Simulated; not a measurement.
```xyz
2
Lattice="11.000 0.000 0.000 0.000 11.500 0.000 0.000 0.000 12.000" Properties=species:S:1:pos:R:3 subject="HBr molecule as a reference phase" method="plane-wave PAW DFT, r2SCAN; relaxation of a reference phase for chemical potentials; PAW set soft_1" program="unnamed code" settings="cutoff 500 eV, 1×1×1 k-mesh, PAW set soft 1" cost="1 run, 27 s in all on 4 threads of AMD EPYC 7R13 (Zen 3), shared host (the runs of this entry)" notes="Values taken over the cell’s volume include its vacuum." formation_energy_from_h_h2_molecule_and_br_solid_br2_cmce="-0.176 eV/atom" bond_length="1.419 Å"
H     5.500    5.750    5.291
Br    5.500    5.750    6.709
```

[Logs are printed without paths, hosts, clocks, repeated set-up lines and the standing remarks that a program may print on its own settings, such as how far it seeks lower states.]

[Hosts, paths, dates, database ids (printed as entryN), source tags and the programs' standing remarks are cut or masked in the printed files.]
